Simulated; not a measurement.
## Optical response of a layer of MgS (model structure)

Wanted: the polarisability per area and the absorbance of a MgS (model structure) sheet. The cell was made here by substitution or stacking, whether or not such a phase is known.

Calculated with an electronic-structure code; DFT, PBE, plane-wave PAW, default files, scalar-relativistic, independent-particle optical response without local fields.

Most raw output is cut from this account.

### 1. Set-up

The cell holds 4 atoms: 2 S and 2 Mg. Cell: a = 3.835 Å, b = 3.835 Å, c = 28.785 Å, α = 90.0°, β = 90.0°, γ = 90.0°. All Co replaced by Mg in a single layer of CoS. Vacuum lies along c. The height across the vacuum is the one that the program set for its solve, not the one typed.

### 2. Relaxation

Spectra hang on bond lengths, so the cell is first brought to its minimum.

This step: DFT, PBE, plane-wave PAW, default files, scalar-relativistic, relaxation.

Contents of input.yaml:

```yaml
crystal:
  lattice:
    - [3.83513095, 0.0, 0.0]
    - [0.0, 3.83513095, 0.0]
    - [0.0, 0.0, 18.35510495]
  atoms:
    - { symbol: S, position: [0.0, 0.0, 0.56790321] }
    - { symbol: S, position: [0.5, 0.5, 0.43209679] }
    - { symbol: Mg, position: [0.5, 0.0, 0.5] }
    - { symbol: Mg, position: [0.0, 0.5, 0.5] }
  periodic: [true, true, false]
kpoints:
  mp_grid: { grid: [7, 7, 1] }
scf:
  occupations: { method: fermi_dirac, width: 0.05 }
hamiltonian:
  xc: pbe
  pseudopotentials: { kind: paw }
output:
  forces: true
  stress: true
relax:
  f_tol: 0.02
  max_steps: 50
  cell: {}
```

Command:

```
dft run input.yaml --threads 4 --pin off --max-ram 8192MiB --backend cpu --events-out ev --progress --plain --runs-dir out
```

Wall time 20 s (4 threads of Intel Xeon Platinum 8488C (Sapphire Rapids), shared host); peak memory 0.78 GiB; 69 s of CPU time.

With the open boundary the program solves in a cell lengthened to 28.8 Å along the normal; volumes below are of that cell.

Step by step:

```csv
step,energy less that of the first step (eV),largest force component (eV/Å),volume (Å³)
1,0.0000,2.2637,423.38
2,-0.9556,0.9234,465.65
3,-1.3756,0.2260,509.95
4,-1.4955,0.1340,557.47
5,-1.4995,0.0309,562.24
6,-1.4996,0.0018,562.21
7*,-1.5114,0.0015,562.21
8,-1.5120,0.0011,565.69
9*,-1.5120,0.0011,565.69
```

Relaxation steps marked * repeat the geometry before them on a plane-wave basis chosen anew for their cell, so energy and pressure can jump there.

The run keeps the 16 symmetry operations that it works with, so distortions that break them were not tested.

```csv
cell as run,before,after,change
a (Å),3.835,4.433,+15.6 %
b (Å),3.835,4.433,+15.6 %
```

The atoms that moved most (Å, along periodic axes as changes of fractional coordinates times the final cell, across vacuum about the mean position):

```csv
atom,dx,dy,dz,length
S1,0.000,0.000,-0.133,0.133
S2,0.000,0.000,0.133,0.133
```

Final coordinates:

```xyz
4
Lattice="4.4330 0.0000 0.0000 0.0000 4.4330 0.0000 0.0000 0.0000 28.7855" Properties=species:S:1:pos:R:3
S     0.0000    0.0000   10.2914
S     2.2165    2.2165    8.0637
Mg    2.2165    0.0000    9.1776
Mg    0.0000    2.2165    9.1776
```

The relaxation ends with a largest force component of 0.0011 eV/Å.

### 3. Ground state and bands

First the ground state: is it a metal or has it a gap?

This step: DFT, PBE, plane-wave PAW, default files, scalar-relativistic, ground state.

The cell differs from the one that the last finished run ended in (c 28.785 → 17.230 Å).

Contents of input.yaml:

```yaml
crystal:
  lattice:
    - [4.4330362586, 0.0, 0.0]
    - [0.0, 4.4330362586, 0.0]
    - [0.0, 0.0, 17.23]
  atoms:
    - { symbol: S, position: [0.0, 0.0, 0.564644076] }
    - { symbol: S, position: [0.5, 0.5, 0.435355924] }
    - { symbol: Mg, position: [0.5, 0.0, 0.5] }
    - { symbol: Mg, position: [0.0, 0.5, 0.5] }
kpoints:
  mp_grid: { grid: [6, 6, 1] }
  band_path:
    path: [[0.5, 0.5, 0.0], [0.0, 0.0, 0.0], [0.0, 0.5, 0.0], [0.5, 0.5, 0.0]]
    npoints: 20
scf:
  occupations: { method: fermi_dirac, width: 0.05 }
  n_extra_bands: 8
hamiltonian:
  xc: pbe
  pseudopotentials: { kind: paw }
output:
  forces: true
  stress: true
  populations: true
  write_bands: true
```

The job ended after 5 s (4 threads; peak memory 0.68 GiB; 18 s of CPU time).

Read-outs, printed or worked out from the files:

| Property | Result |
| --- | --- |
| free energy | -5656.7038 eV |
| Fermi energy | -2.128 eV |
| gap by band count | 3.871 eV |
| electrons | 32 |
| symmetry operations | 16 |
| gap on the k-mesh | 3.871 eV |
| gap on the path | 3.846 eV |
| least direct gap on the path | 4.225 eV |

There is a gap, 3.85 eV on the path, so no carriers' term is needed.

Electronic bands along the path, in eV, zero at the Fermi level; v1 is the highest filled band, c1 the lowest empty one:

| point | v4 | v3 | v2 | v1 | c1 | c2 | c3 | c4 |
| --- | --- | --- | --- | --- | --- | --- | --- | --- |
| M | -2.89 | -2.89 | -2.73 | -2.73 | 3.31 | 3.31 | 5.42 | 5.42 |
| halfway | -3.81 | -2.63 | -2.55 | -1.97 | 3.29 | 3.71 | 4.50 | 4.58 |
| Γ | -3.40 | -2.50 | -2.35 | -2.35 | 1.88 | 2.60 | 2.96 | 4.48 |
| halfway | -3.55 | -2.53 | -2.37 | -2.16 | 2.78 | 2.81 | 3.94 | 4.66 |
| X | -3.02 | -3.02 | -2.12 | -2.12 | 3.04 | 3.04 | 4.83 | 4.83 |
| halfway | -3.24 | -3.24 | -2.22 | -2.22 | 3.66 | 3.66 | 4.38 | 4.38 |
| M | -2.89 | -2.89 | -2.73 | -2.73 | 3.31 | 3.31 | 5.42 | 5.42 |

### 4. Spectrum

With the density converged, the vertical transitions are summed over the zone.

This step: DFT, PBE, plane-wave PAW, default files, scalar-relativistic, independent-particle optical response without local fields.

input.yaml, the sections that differ from step 3:

```yaml
kpoints:
  mp_grid: { grid: [6, 6, 1] }
scf:
  occupations: { method: fixed }
output:
  optics:
    e_range: [0, 10]
    de: 0.05
    sigma: 0.15
    nscf_kmesh: { grid: [12, 12, 1] }
    bands: { spectra_wanted_up_to: 10 }
# crystal, hamiltonian: as in step 3
```

Wall time 23 s (4 threads); peak memory 1 GiB.

This step gave:

```
static polarisability along x                         : 1.367 Å
onset (0.5 % absorbance, or the direct gap if higher) : 4.225 eV
strongest absorbance peak                             : 7.661 eV
peak absorbance                                       : 15.41 %
least direct gap on the mesh                          : 4.225 eV
bands summed                                          : 45
spectra valid up to                                   : 13.48 eV
program's estimate of the k-sum error in Im epsilon   : 0.07 %
electrons in the f-sum                                : 13.46
```

The absorbance of the free sheet, E ∥ x or y has structure finer than the step of the table below, so its rows give means over 0.25 eV, whole bins alone (the curve runs from 0 to 10 eV). Peaks (eV: height): 6.400: 15.2, 7.100: 13.7, 7.650: 15.4.

Absorbance of the free sheet, E ∥ x or y against photon energy; means over each step:

| photon energy (eV) | absorbance of the free sheet, E ∥ x or y (%) |
| --- | --- |
| 3.75 | 2.3e-4 |
| 4.00 | 0.115 |
| 4.25 | 1.50 |
| 4.50 | 2.50 |
| 4.75 | 2.77 |
| 5.00 | 4.75 |
| 5.25 | 6.31 |
| 5.50 | 6.71 |
| 5.75 | 10.2 |
| 6.00 | 14.0 |
| 6.25 | 15.0 |
| 6.50 | 14.3 |
| 6.75 | 11.4 |
| 7.00 | 13.0 |
| 7.25 | 12.0 |
| 7.50 | 12.4 |
| 7.75 | 14.4 |
| 8.00 | 12.5 |
| 8.25 | 11.6 |
| 8.50 | 11.4 |
| 8.75 | 8.05 |
| 9.00 | 6.01 |
| 9.25 | 4.95 |
| 9.50 | 3.33 |
| 9.75 | 2.54 |

The Im polarisability per area, E ∥ x or y has structure finer than the step of the table below, so its rows give means over 0.25 eV, whole bins alone (the curve runs from 0 to 10 eV). Peaks (eV: height): 6.200: 4.50, 7.100: 3.55, 7.650: 3.77.

Table of Im polarisability per area, E ∥ x or y by photon energy; means over each step:

photon energy (eV), Im polarisability per area, E ∥ x or y (Å) and a bar:
```
     3.75       0.00 
     4.00       0.04 
     4.25       0.56 ####
     4.50       0.90 ######
     4.75       0.94 ######
     5.00       1.57 ###########
     5.25       2.02 ##############
     5.50       2.06 ##############
     5.75       3.13 #####################
     6.00       4.31 #############################
     6.25       4.47 ##############################
     6.50       4.07 ###########################
     6.75       3.00 ####################
     7.00       3.36 #######################
     7.25       2.97 ####################
     7.50       2.98 ####################
     7.75       3.44 #######################
     8.00       2.81 ###################
     8.25       2.51 #################
     8.50       2.41 ################
     8.75       1.59 ###########
     9.00       1.12 ########
     9.25       0.89 ######
     9.50       0.57 ####
     9.75       0.42 ###
```

Re polarisability per area, E ∥ x or y against photon energy:

```
photon energy (eV)  Re polarisability per area, E ∥ x or y (Å)
              0.00                                        1.37
              0.25                                        1.37
              0.50                                        1.38
              0.75                                        1.39
              1.00                                        1.40
              1.25                                        1.42
              1.50                                        1.44
              1.75                                        1.48
              2.00                                        1.51
              2.25                                        1.56
              2.50                                        1.61
              2.75                                        1.68
              3.00                                        1.76
              3.25                                        1.87
              3.50                                        2.01
              3.75                                        2.20
              4.00                                        2.55
              4.25                                        3.02
              4.50                                        2.71
              4.75                                        2.95
              5.00                                        3.25
              5.25                                        2.94
              5.50                                        2.85
              5.75                                        3.86
              6.00                                        2.24
              6.25                                        1.18
              6.50                                     -0.0866
              6.75                                     -0.0691
              7.00                                       0.239
              7.25                                      -0.728
              7.50                                       0.304
              7.75                                       -1.10
              8.00                                       -1.34
              8.25                                       -1.48
              8.50                                       -1.85
              8.75                                       -2.21
              9.00                                       -1.83
              9.25                                       -1.71
              9.50                                       -1.58
              9.75                                       -1.18
             10.00                                       -1.06
```

### 5. Static response with local fields

A static field by perturbation theory: the induced potential is included, and the Born charges come with it.

This step: DFT, PBE, plane-wave PAW, default files, scalar-relativistic, static field response by perturbation theory with local fields.

input.yaml, the sections that differ from step 4:

```yaml
crystal:
  lattice:
    - [4.4330362586, 0.0, 0.0]
    - [0.0, 4.4330362586, 0.0]
    - [0.0, 0.0, 17.23]
  atoms:
    - { symbol: S, position: [0.0, 0.0, 0.564644076] }
    - { symbol: S, position: [0.5, 0.5, 0.435355924] }
    - { symbol: Mg, position: [0.5, 0.0, 0.5] }
    - { symbol: Mg, position: [0.0, 0.5, 0.5] }
  periodic: [true, true, false]
dielectric: {}
# kpoints, scf, hamiltonian: as in step 4
# output: removed
```

It took 44 s on 4 threads; peak memory 1.5 GiB.

This step gave:

| Property | Result |
| --- | --- |
| static polarisability along x | 1.169 Å |

Polarisability per area with local fields (Å):

```
1.17 0.00 0.00
0.00 1.17 0.00
0.00 0.00 0.29
```

Diagonal elements. Born, by row:

```csv
atom,Z*xx (e),Z*yy (e),Z*zz (e)
S1,-2.113,-2.113,-0.306
S2,-2.113,-2.113,-0.306
Mg3,2.113,2.113,0.306
Mg4,2.113,2.113,0.306
```

The principal values of the polarisability per area with local fields are 0.29, 1.17 and 1.17 Å.

### 6. Summary of results

```json
{"gap on the path": "3.85 eV", "least direct gap on the path": "4.23 eV", "static polarisability along x": "1.37 Å", "onset (0.5 % absorbance, or the direct gap if higher)": "4.23 eV", "strongest absorbance peak": "7.66 eV", "peak absorbance": "15.4 %", "static polarisability along x (static response with local fields)": "1.17 Å"}
```

**Reading.** At this level (PBE, independent particles) the MgS sheet has a static in-plane polarisability of 1.37 Å (1.17 Å with local fields) and absorbs 0.0 % of green light at normal incidence. The gap is indirect (3.85 eV), so absorption without phonons can begin only at the direct gap of 4.23 eV. Lines 0.15 eV wide carry a tail of absorption under the direct gap, past the threshold already at 4.13 eV. In the base run the highest peak of the absorbance is 15.4 % of normally incident light, at 7.66 eV (E ∥ x, up to 10 eV). With local fields and the functional's kernel the static response is 1.17 against 1.37 for independent particles (-14 %). In the base spectrum excitons and phonon-assisted transitions are missing, and so are local fields; PBE gaps are as a rule too small, which pulls the onset down and the polarisability up. In the base run ε includes the program's bounded estimate of what the bands above those summed add. In the base run the cell is 17.2 Å high, and the in-plane polarisability is (ε − 1) times that height over 4π; a run in another cell uses its own height.

[Logs are printed without paths, hosts, clocks, repeated set-up lines and the standing remarks that a program may print on its own settings, such as how far it seeks lower states.]

[Hosts, paths, dates, database ids (printed as entryN), source tags and the programs' standing remarks are cut or masked in the printed files.]
